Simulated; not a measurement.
**Where Zr_Ta puts its levels in the gap of TaAlO4 (C2/m)**

Wanted: the transition levels of a substitutional impurity in TaAlO4 (C2/m), from a cell of 24 host atoms with 1 Ta taken out and 1 Zr put in.

Calculated with an electronic-structure code; place-levels on PBEsol runs: charge-transition levels and formation energies with image-charge correction and potential alignment at the atomic sites; PAW set soft_1.

This is a report of a sequence of runs, with most program output left out.

### Step 1. The structure

The cell holds 24 atoms: 3 Ta, 4 Al, 16 O and 1 Zr. Cell: a = 7.564 Å, b = 6.363 Å, c = 6.452 Å, α = 106.9°, β = 90.0°, γ = 107.3°. It derives from TaAlO4 (space group C2/m). Nearest the centre at fractional (0.553, 0.212, 0.232): Zr14 at 0.00 Å, O21 at 1.81 Å, O7 at 1.89 Å, O18 at 1.96 Å, O6 at 1.96 Å, O23 at 2.15 Å, O20 at 2.26 Å, Al15 at 3.11 Å.

Structure file:

```xyz
24
Lattice="0.0000 -7.5642 0.0000 -6.0759 1.8910 -0.0020 1.9666 0.0000 -6.1454" Properties=species:S:1:pos:R:3 pbc="T T T"
Ta   -3.2788   -1.8910   -4.7230
Ta   -0.8305    0.0000   -1.4245
Al   -3.2815   -1.8910   -1.1048
Al   -0.8278    0.0000   -5.0427
O    -2.7873    0.0000   -4.9041
O    -1.3220   -1.8910   -1.2433
O    -5.1128   -1.8910   -0.8311
O     1.0035    0.0000   -5.3164
O    -0.6832    0.0000   -3.2272
O    -3.4262   -1.8910   -2.9203
O    -2.9077    0.0000   -0.8752
O    -1.2016   -1.8910   -5.2722
Ta   -3.2788   -5.6731   -4.7230
Zr   -0.8305   -3.7821   -1.4245
Al   -3.2815   -5.6731   -1.1048
Al   -0.8278   -3.7821   -5.0427
O    -2.7873   -3.7821   -4.9041
O    -1.3220   -5.6731   -1.2433
O    -5.1128   -5.6731   -0.8311
O     1.0035   -3.7821   -5.3164
O    -0.6832   -3.7821   -3.2272
O    -3.4262   -5.6731   -2.9203
O    -2.9077   -3.7821   -0.8752
O    -1.2016   -5.6731   -5.2722
```

The host's dielectric constants go in as inputs: principal values (3.66, 3.99, 4.07) for the electrons alone, principal values (9.28, 11.28, 13.87) with the ions, computed on the host (DFPT, PBEsol).

The cell's shortest repeat is 6.4 Å.

### Step 2. The runs of each charge state

Levels follow from differences of total energies between charge states, each relaxed by itself.

Each atom starts 0.05 Å or so off its site in a random direction. Forces are taken at one point at (¼, ¼, ¼). The cell holds 1 electron more than the neutral one, with a uniform background that keeps it neutral on the whole.

The sampling was tested on the host first: at the k-points planned (1x1x1 shifted 0.25 0.25 0.25) its energy lies -0.004 eV an atom from the dense-mesh value, under the bound of 0.02 eV set for this test; that bounds the host's error, not the defect's.

One state's input; the others differ in charge, spin, start and seed, and in occupations where the table says so.

File qm1.relax/input.yaml:

```yaml
crystal:
  lattice:
    - [0.0, -3.78208836, 0.0]
    - [-6.07592423, 1.89104418, -0.00203233]
    - [1.96657111, 0.0, -6.14543872]
  atoms:
    - { symbol: Ta, position: [0.8941555, 0.78831099, 0.76828019] }
    - { symbol: Ta, position: [0.1058445, 0.21168901, 0.23171981] }
    - { symbol: Al, position: [0.79910639, 0.59821278, 0.17957943] }
    - { symbol: Al, position: [0.20089361, 0.40178722, 0.82042057] }
    - { symbol: O, position: [0.3584822, 0.7169644, 0.79777671] }
    - { symbol: O, position: [0.6415178, 0.2830356, 0.20222329] }
    - { symbol: O, position: [0.94258383, 0.88516767, 0.13494489] }
    - { symbol: O, position: [0.05741617, 0.11483233, 0.86505511] }
    - { symbol: O, position: [0.14118854, 0.28237708, 0.52503682] }
    - { symbol: O, position: [0.85881146, 0.71762292, 0.47496318] }
    - { symbol: O, position: [0.2623031, 0.5246062, 0.14224571] }
    - { symbol: O, position: [0.7376969, 0.4753938, 0.85775429] }
  supercell: [2, 1, 1]
  defects: [{ substitution: { at: 13, symbol: Zr } }]
total_charge: -1
basis:
  ecutwfc: 420
  xc_grid: 2
hamiltonian:
  xc: pbesol
  pseudopotentials: { kind: paw, paw: { folder: soft_1 }, xc_functional: pbe }
kpoints:
  mp_grid: { grid: [1, 1, 1], shift: [0.25, 0.25, 0.25] }
scf:
  occupations: { method: fixed }
  max_iter: 60
output:
  forces: true
  charged_corrections:
    epsilon: [[3.73, 0.0, 0.13], [0.0, 4.07, 0.0], [0.13, 0.0, 3.92]]
    static_epsilon: [[10.35, 0.0, 1.0], [0.0, 13.87, 0.0], [1.0, 0.0, 10.21]]
relax:
  f_tol: 0.02
  max_steps: 80
  random_displacement: { amplitude: 0.05, seed: 9948 }
checkpoint:
  write: "../qm1.relax.run"
  compress: false
  write_wavefunctions: true
  write_every: 100000
```

Started as:

```
$ dft run input.yaml --threads 4 --pin off --max-ram 15073MiB --backend cpu --events-out ev --progress --plain --runs-dir out
```

Defect states can disperse in a cell of this size, so the energy is taken again at a 2×2×2 shifted mesh, on the relaxed structure.

The run of this state that the levels use, under PBEsol:

File qm1.point/input.yaml:

```yaml
crystal:
  checkpoint: "../qm1.relax.run"
  host: checkpoint
total_charge: -1
basis:
  ecutwfc: 420
  xc_grid: 2
hamiltonian:
  xc: pbesol
  pseudopotentials: { kind: paw, paw: { folder: soft_1 }, xc_functional: pbe }
kpoints:
  mp_grid: { grid: [2, 2, 2], shift: [0.5, 0.5, 0.5] }
scf:
  occupations: { method: fermi_dirac, width: 0.01 }
  max_iter: 60
output:
  forces: true
  eigenvalues: true
  charged_corrections:
    epsilon: [[3.73, 0.0, 0.13], [0.0, 4.07, 0.0], [0.13, 0.0, 3.92]]
    static_epsilon: [[10.35, 0.0, 1.0], [0.0, 13.87, 0.0], [1.0, 0.0, 10.21]]
    defect_position: [0.552922, 0.211689, 0.23172]
  eigenstates: { localisation: true }
  populations: true
  band_densities: [{ bands: [v1, v1] }, { bands: [c1, c1] }]
  write_density: true
  write_potential: true
  volumetric_format: npy
  elf: true
checkpoint:
  read: "../qm1.relax.run"
  write: "../qm1.point.run"
  compress: false
  write_wavefunctions: false
  write_every: 100000
```

Relaxations under PBEsol at one point at (¼, ¼, ¼); times on 4 threads of Arm Neoverse V1, shared host:

```csv
charge,moment (μB),occupations,outcome,steps,largest displacement against the far atoms (Å),time
−1,0,fixed,converged,7,0.10,10 s
0,1,fixed,converged,10,0.14,33 s
```

Single points under PBEsol at a 2×2×2 shifted mesh; times on 4 threads of Arm Neoverse V1, shared host:

```csv
charge,moment (μB),occupations,outcome,time
−1,0,fermi-dirac,converged,8.4 s
0,1,fermi-dirac,converged,22 s
```

Distances (Å) from Zr14 to the nearest atoms after relaxation with PBEsol:

```csv
charge,moment (μB),1.,2.,3.,4.,5.,6.
−1,0,O 1.87,O 1.98,O 2.04,O 2.04,O 2.24,O 2.33
0,1,O 1.93,O 1.98,O 2.02,O 2.02,O 2.23,O 2.25
```

### Step 3. Levels against the band edges, PBEsol, a 2×2×2 shifted mesh

A charged cell interacts with its images and the background, and its potential has another zero than the host's. place-levels removes the first by a point-charge model, screened by the static dielectric constant since the ions have relaxed around the charge, and the second by comparing potentials at atoms far from the defect.

The host is a run of the defect-free crystal in the same cutoffs, grids and k-points, so that basis and sampling errors cancel in part in the differences. The host is run in a cell of 12 atoms on a matching mesh. Its band edges are searched through the zone by a band path, so the gap is smaller than, or equal to, that on the mesh. Chemical potentials are energies per atom of Ta (bcc) and Zr (hcp), run with the same functional and cutoff.

File levels.point.yaml:

```yaml
host:
  run: host.point.run
states: [qm1.point.run, q0_M1.point.run]
geometry_from:
  qm1.point.run: qm1.relax.run
  q0_M1.point.run: q0_M1.relax.run
  host.point.run: host.relax.run
chemical_potentials:
  Ta:
    energy: -9807.402848
    dataset: "<sha256 of the dataset>"
  Zr:
    energy: -4128.657741
    dataset: "<sha256 of the dataset>"
epsilon:
  - [3.73, 0.0, 0.13]
  - [0.0, 4.07, 0.0]
  - [0.13, 0.0, 3.92]
static_epsilon:
  - [10.35, 0.0, 1.0]
  - [0.0, 13.87, 0.0]
  - [1.0, 0.0, 10.21]
vertical:
  - { from: qm1.point.run, to: qm1.point_neutral.run }
```

Started as:

```
$ dft place-levels levels.point.yaml -- --threads 4 --pin off --max-ram 15073MiB
```

Wall time 0.15 s (4 threads of Arm Neoverse V1, shared host).

Under PBEsol the gap is 4.12 eV, (0/−1) 0.28 eV.

Levels between the charges placed, in eV above the valence top:

```csv
,gap (eV),(0/−1)
PBEsol,4.12,0.28
```

Corrections by state:

```csv
charge,moment (μB),image terms and alignment (eV),band filling (eV),ε used,"over the lowest of its charge, as the program ranks them, band filling apart (eV)"
0,1.0,0.000,-,-,0.000
−1,0.0,0.208,-,"principal values (9.28, 11.28, 13.87)",0.000
```

The charged structures listed were also run neutral, and place-levels reads from each pair, by the potential or the spins, how wide the charge is by which they differ; that can be the carrier of either run.

```csv
charge,rms radius (Å),spread where it is widest against the cell (Å),wide from (Å),reading
−1,3.4,2.50,1.06,wide
```

The neutral runs of these pairs need not share the spin of the lowest neutral state, and very wide values only mean spread over the cell.

From the program's caveats on the states, each cut to its opening words:

- charge 0 (1 μB): its alignment with the host at atomic sites is doubtful: the mean over the far sites moves by -0.0622 eV from their farther parts to their nearer, more than [...]
- charge −1: it parts from the run at its places by a charge that spreads by about 2.5 Å along one vector (1.1 Å or more is wide), by its potential at epsilon [[3.73, 0, [...]
- charge −1: its alignment with the host at atomic sites is doubtful: the mean over the far sites moves by +0.0638 eV from their farther parts to their nearer, more than [...]
- charge −1: its displacements don't fall off away from the defect: farther atoms stand 0.025 Å off the host's places

Chemical potentials of the elements' reference phases, run alike. Formation energy by charge state (elemental references; gap 4.12 eV):

```csv
charge,at valence top (eV),at conduction bottom (eV),correction included (eV)
0,1.64,1.64,0.00
−1,1.91,-2.21,0.21
```

| Fermi level (eV) | lowest formation energy (eV) |
| --- | --- |
| 0.00 | 1.64 |
| 0.37 | 1.54 |
| 0.75 | 1.16 |
| 1.12 | 0.79 |
| 1.50 | 0.41 |
| 1.87 | 0.04 |
| 2.25 | -0.34 |
| 2.62 | -0.71 |
| 2.99 | -1.08 |
| 3.37 | -1.46 |
| 3.74 | -1.83 |
| 4.12 | -2.21 |

### Step 4. The same at the relaxations' own k-points

The relaxations' own energies give the levels at their sampling, for comparison.

File levels.relax_mesh.yaml:

```yaml
host:
  run: host.relax.run
states: [qm1.relax.run, q0_M1.relax.run]
chemical_potentials:
  Ta:
    energy: -9807.402848
    dataset: "<sha256 of the dataset>"
  Zr:
    energy: -4128.657741
    dataset: "<sha256 of the dataset>"
```

Started as:

```
$ dft place-levels levels.relax_mesh.yaml -- --threads 4 --pin off --max-ram 15073MiB
```

Run time: 0.06 s. Hardware: 4 threads.

Levels between neighbouring charges, in eV above the valence top:

```csv
,gap (eV),(0/−1)
"one point at (¼, ¼, ¼)",4.12,0.27
a 2×2×2 shifted mesh,4.12,0.28
```

Going from one point at (¼, ¼, ¼) to a 2×2×2 shifted mesh moves the levels that carry no band-filling term by up to 0.00 eV and formation energies against the elements by up to 0.02 eV.

### Step 5. Levels against the band edges, PBEsol, cutoff 200

The energy is taken again at a 2×2×2 shifted mesh, on the same structure.

File qm1.s0/input.yaml:

```yaml
crystal:
  checkpoint: "../qm1.relax.run"
  host: checkpoint
total_charge: -1
basis:
  ecutwfc: 200
  xc_grid: 2
hamiltonian:
  xc: pbesol
  pseudopotentials: { kind: paw, paw: { folder: soft_1 }, xc_functional: pbe }
kpoints:
  mp_grid: { grid: [2, 2, 2], shift: [0.5, 0.5, 0.5] }
scf:
  occupations: { method: fermi_dirac, width: 0.01 }
  max_iter: 60
output:
  forces: true
  eigenvalues: true
  charged_corrections:
    epsilon: [[3.73, 0.0, 0.13], [0.0, 4.07, 0.0], [0.13, 0.0, 3.92]]
    static_epsilon: [[10.35, 0.0, 1.0], [0.0, 13.87, 0.0], [1.0, 0.0, 10.21]]
    defect_position: [0.552922, 0.211689, 0.23172]
checkpoint:
  write: "../qm1.s0.run"
  compress: false
  write_wavefunctions: false
  write_every: 100000
```

The job ended after 3.1 s (4 threads; peak memory 0.52 GiB).

File levels.s0.yaml:

```yaml
host:
  run: host.s0.run
states: [qm1.s0.run, q0_M1.s0.run]
geometry_from:
  qm1.s0.run: qm1.relax.run
  q0_M1.s0.run: q0_M1.relax.run
  host.s0.run: host.relax.run
```

Started as:

```
$ dft place-levels levels.s0.yaml -- --threads 4 --pin off --max-ram 15073MiB
```

The job ended after 0.1 s (4 threads).

Under PBEsol the gap is 4.09 eV, (0/−1) 0.34 eV.

### Step 6. Levels against the band edges, PBEsol, cutoff 250

qm1.s1/input.yaml, as its differences from qm1.s0/input.yaml of step 5:

```diff
@@ -5,3 +5,3 @@
 basis:
-  ecutwfc: 200
+  ecutwfc: 250
   xc_grid: 2
@@ -23,3 +23,3 @@
 checkpoint:
-  write: "../qm1.s0.run"
+  write: "../qm1.s1.run"
   compress: false
```

Wall time 3.9 s (4 threads); peak memory 0.58 GiB; 14 s of CPU time.

File levels.s1.yaml:

```yaml
host:
  run: host.s1.run
states: [qm1.s1.run, q0_M1.s1.run]
geometry_from:
  qm1.s1.run: qm1.relax.run
  q0_M1.s1.run: q0_M1.relax.run
  host.s1.run: host.relax.run
```

Started as:

```
$ dft place-levels levels.s1.yaml -- --threads 4 --pin off --max-ram 15073MiB
```

Elapsed: 0.11 s, on 4 threads.

Under PBEsol the gap is 4.12 eV, (0/−1) 0.24 eV; the stage before (PBEsol) gave a gap of 4.09 eV and levels within 0.10 eV of these.

### Step 7. Placing the levels, PBEsol, cutoff 380

qm1.s2/input.yaml, as its differences from qm1.s1/input.yaml of step 6:

```diff
@@ -5,3 +5,3 @@
 basis:
-  ecutwfc: 250
+  ecutwfc: 380
   xc_grid: 2
@@ -23,3 +23,3 @@
 checkpoint:
-  write: "../qm1.s1.run"
+  write: "../qm1.s2.run"
   compress: false
```

The job ended after 6.2 s (4 threads; peak memory 0.8 GiB).

File levels.s2.yaml:

```yaml
host:
  run: host.s2.run
states: [qm1.s2.run, q0_M1.s2.run]
geometry_from:
  qm1.s2.run: qm1.relax.run
  q0_M1.s2.run: q0_M1.relax.run
  host.s2.run: host.relax.run
```

Started as:

```
$ dft place-levels levels.s2.yaml -- --threads 4 --pin off --max-ram 15073MiB
```

Elapsed: 0.1 s, on 4 threads.

Under PBEsol the gap is 4.12 eV, (0/−1) 0.27 eV; the stage before (PBEsol) gave a gap of 4.12 eV and levels within 0.04 eV of these.

### Step 8. Levels against the band edges, PBEsol, cutoff 460

qm1.s3/input.yaml, as its differences from qm1.s2/input.yaml of step 7:

```diff
@@ -5,3 +5,3 @@
 basis:
-  ecutwfc: 380
+  ecutwfc: 460
   xc_grid: 2
@@ -23,3 +23,3 @@
 checkpoint:
-  write: "../qm1.s2.run"
+  write: "../qm1.s3.run"
   compress: false
```

The job ended after 8.4 s (4 threads; peak memory 0.95 GiB; 32 s of CPU time).

File levels.s3.yaml:

```yaml
host:
  run: host.s3.run
states: [qm1.s3.run, q0_M1.s3.run]
geometry_from:
  qm1.s3.run: qm1.relax.run
  q0_M1.s3.run: q0_M1.relax.run
  host.s3.run: host.relax.run
```

Started as:

```
$ dft place-levels levels.s3.yaml -- --threads 4 --pin off --max-ram 15073MiB
```

Wall time 0.1 s (4 threads).

Under PBEsol the gap is 4.12 eV, (0/−1) 0.28 eV; the stage before (PBEsol) gave a gap of 4.12 eV and levels within 0.00 eV of these.

### Step 9. Levels against the band edges, PBEsol, cutoff 520

qm1.s4/input.yaml, as its differences from qm1.s3/input.yaml of step 8:

```diff
@@ -5,3 +5,3 @@
 basis:
-  ecutwfc: 460
+  ecutwfc: 520
   xc_grid: 2
@@ -23,3 +23,3 @@
 checkpoint:
-  write: "../qm1.s3.run"
+  write: "../qm1.s4.run"
   compress: false
```

Run time: 9.4 s. Hardware: 4 threads; peak memory 1 GiB; 36 s of CPU time.

File levels.s4.yaml:

```yaml
host:
  run: host.s4.run
states: [qm1.s4.run, q0_M1.s4.run]
geometry_from:
  qm1.s4.run: qm1.relax.run
  q0_M1.s4.run: q0_M1.relax.run
  host.s4.run: host.relax.run
```

Started as:

```
$ dft place-levels levels.s4.yaml -- --threads 4 --pin off --max-ram 15073MiB
```

The job ended after 0.1 s (4 threads).

Under PBEsol the gap is 4.12 eV, (0/−1) 0.28 eV; the stage before (PBEsol) gave a gap of 4.12 eV and levels within 0.00 eV of these.

### Step 10. Placing the levels, PBEsol, cutoff 600

qm1.s5/input.yaml, as its differences from qm1.s4/input.yaml of step 9:

```diff
@@ -5,3 +5,3 @@
 basis:
-  ecutwfc: 520
+  ecutwfc: 600
   xc_grid: 2
@@ -23,3 +23,3 @@
 checkpoint:
-  write: "../qm1.s4.run"
+  write: "../qm1.s5.run"
   compress: false
```

Run time: 12 s. Hardware: 4 threads; peak memory 1.2 GiB.

File levels.s5.yaml:

```yaml
host:
  run: host.s5.run
states: [qm1.s5.run, q0_M1.s5.run]
geometry_from:
  qm1.s5.run: qm1.relax.run
  q0_M1.s5.run: q0_M1.relax.run
  host.s5.run: host.relax.run
```

Started as:

```
$ dft place-levels levels.s5.yaml -- --threads 4 --pin off --max-ram 15073MiB
```

Elapsed: 0.1 s, on 4 threads.

Under PBEsol the gap is 4.12 eV, (0/−1) 0.28 eV; the stage before (PBEsol) gave a gap of 4.12 eV and levels within 0.00 eV of these.

### Step 11. Cost and result

Levels between neighbouring charges, in eV above each run's own valence top:

```csv
,gap (eV),(0/−1),CPU time a state at this stage (restarts are quicker than cold starts)
"PBEsol, 2×2×2 shifted mesh",4.12,0.28,57 s
cutoff 200 eV,4.09,0.34,21 s
cutoff 250 eV,4.12,0.24,27 s
cutoff 380 eV,4.12,0.27,42 s
cutoff 460 eV,4.12,0.28,60 s
cutoff 520 eV,4.12,0.28,65 s
cutoff 600 eV,4.12,0.28,82 s
```

Cost of the single points in the series (mean over the states), on Arm Neoverse V1, shared host:

```csv
setting,threads,wall time,peak memory (GiB),SCF cycles,plane waves
cutoff 200 eV,4,5.6 s,0.52,14,1815
cutoff 250 eV,4,7.2 s,0.61,14,2557
cutoff 380 eV,4,11 s,0.87,14,4727
cutoff 460 eV,4,16 s,1.0,14,6347
cutoff 520 eV,4,17 s,1.1,14,7617
cutoff 600 eV,4,22 s,1.4,14,9429
```

### Step 12. What came out

| Property | Result |
| --- | --- |
| gap of the host | 4.12 eV (PBEsol) |
| level (0/minus 1) | 0.28 eV above the valence top |
| lowest of the charges placed, just above the valence top (0.02 eV) | 0 |
| lowest of the charges placed, just below the conduction bottom (0.02 eV) | −1 |
| lowest formation energy at mid-gap of the charges run, elemental references | -0.15 eV |

What this shows: Of the charges placed (−1 and 0), the lowest changes at 0.28 eV (0/−1) above the valence top, in a gap of 4.12 eV. Charges above 0 and below −1 were not placed, so these runs say nothing of levels that involve them. States placed: 0 at 1 μB; −1 at 0 μB. Other spin states or structures, where not listed, weren't placed. Against the last setting (cutoff 600 eV) the levels differ by up to 0.06 eV at cutoff 200 eV, 0.04 eV at cutoff 250 eV, 0.00 eV at cutoff 380 eV, 0.00 eV at cutoff 460 eV, 0.00 eV at cutoff 520 eV; coarse members of the series are not the defect's levels. Zr is taken at its element; compounds, which aren't counted here, bound the chemical potentials and would shift these formation energies. Going from one point at (¼, ¼, ¼) to a 2×2×2 shifted mesh moves the levels that carry no band-filling term by up to 0.00 eV and formation energies against the elements by up to 0.02 eV. The program doubts the alignment of potentials for at least one state, a sign that the cell is small. Limits: the images are only 6.4 Å apart; PBEsol makes the gap too small and tends to spread out bound carriers; where a gas molecule sets a chemical potential or the host's formation energy, its binding is uncorrected; spin–orbit coupling, which can matter with heavy atoms, is left out; force components of up to 0.14 eV/Å remain in a run at the final settings.

[Logs are printed without paths, hosts, clocks, repeated set-up lines and the standing remarks that a program may print on its own settings, such as how far it seeks lower states.]

[Hosts, paths, dates, database ids (printed as entryN), source tags and the programs' standing remarks are cut or masked in the printed files.]

[Where a table of states has a column of steps, it counts the stored structures, which are thinned; the runs took as many ionic steps or more.]

[A defect's name tells the site on which it was built; relaxed atoms can leave that site.]

[For some hosts the program warned that the k-mesh of the response run may be too coarse for force constants and the static dielectric constant; such warnings are not shown here.]
